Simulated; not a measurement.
# TiSi2 (Cmcm): mode 8 B3g against volume, fitted and tested on a withheld row

System: TiSi2 (Cmcm), 4 Si and 2 Ti in the cell. From the study “TiSi2 (Cmcm): zone-centre modes under pressure”.

Method: DFT LDA, scalar-relativistic, plane waves, PAW; PAW set soft_1. Settings shared by all rows: cutoff 420 eV. These are harmonic frequencies at zero temperature: anharmonic shifts, linewidths and thermal expansion are left out. The PAW files were made for PBE; the program adapts parts of them to the functional of the run, but their partial waves stay those of PBE, an approximation that was not tested in this session. Only the zone centre was solved, so an instability at another wavevector cannot show here.

Each mode is tracked from rest by its pattern, and modes that stay within 0.3 cm⁻¹ of each other stand once; the 10 lowest of 15 levels; shape and atoms are relaxed in each cell where symmetry leaves them free; all runs use 12×12×12 k points and Methfessel-Paxton smearing of 0.2 eV.

Computed values, one withheld:

| volume (Å³/atom) | mode 8 B3g (cm⁻¹) |
| --- | --- |
| 12.242 | 278.45 |
| 12.514 | ? |
| 12.786 | 262.34 |
| 13.058 | 254.50 |
| 13.33 | 246.78 |
| 13.466 | 242.98 |
| 13.602 | 239.17 |
| 13.874 | 231.63 |
| 14.146 | 224.10 |
| 14.418 | 216.62 |

Q: Fit the rows given and predict the mode 8 B3g at volume = 12.514 Å³/atom.

**Law.** A mode obeys ln ω = const − γ ln V where its Grüneisen parameter γ is constant; over this range γ drifts, so a cubic in u = ln(V/13.466) is fitted. In symbols, ln ω = c0 + c1 u + c2 u² + c3 u³, with mode 8 B3g in cm⁻¹.

**Fit.** Least squares on 9 rows gives c0 = 5.493, c1 = -1.5528, c2 = -1.6364 and c3 = -3.5993.

| volume (Å³/atom) | ln ω | computed | fit | computed − fit |
| --- | --- | --- | --- | --- |
| 12.242 | 5.6292 | 278.45 | 278.447 | 0.003 |
| 12.786 | 5.5696 | 262.34 | 262.321 | 0.019 |
| 13.058 | 5.5393 | 254.50 | 254.508 | -0.008 |
| 13.33 | 5.5085 | 246.78 | 246.805 | -0.025 |
| 13.466 | 5.4930 | 242.98 | 242.985 | -0.005 |
| 13.602 | 5.4772 | 239.17 | 239.183 | -0.013 |
| 13.874 | 5.4451 | 231.63 | 231.620 | 0.010 |
| 14.146 | 5.4121 | 224.10 | 224.102 | -0.002 |
| 14.418 | 5.3781 | 216.62 | 216.620 | 0.000 |

At u = 0 the slope gives γ = −c1 = 1.55, and γ changes by −2 c2 = 3.27 per unit of ln V.

**Prediction.** At volume = 12.514 Å³/atom, the fit gives ln ω = 5.5995, so the law predicts 270.284 cm⁻¹. The computed value is 270.32 cm⁻¹, 0.036 above the prediction (under 0.1 % of it). The row lies between fitted rows, so this is an interpolation.

Measured cost of this study's runs, whether or not they are used above (LDA, TiSi2, 6 atoms, cutoff 420 eV), all on 4 threads of Intel Xeon Platinum 8259CL at 2.50GHz (Skylake/Cascade Lake), shared host:

| run | k-mesh | runs | wall time |
| --- | --- | --- | --- |
| cell relaxation | 10×10×10 | 1 | 27 s |
| cell relaxation | 12×12×12 | 10 | 41 to 83 s each |
| DFPT phonons | 12×12×12 | 10 | 2.6 to 3.5 min each |

[Hosts, paths, dates, database ids (printed as entryN), source tags and the programs' standing remarks are cut or masked in the printed files.]
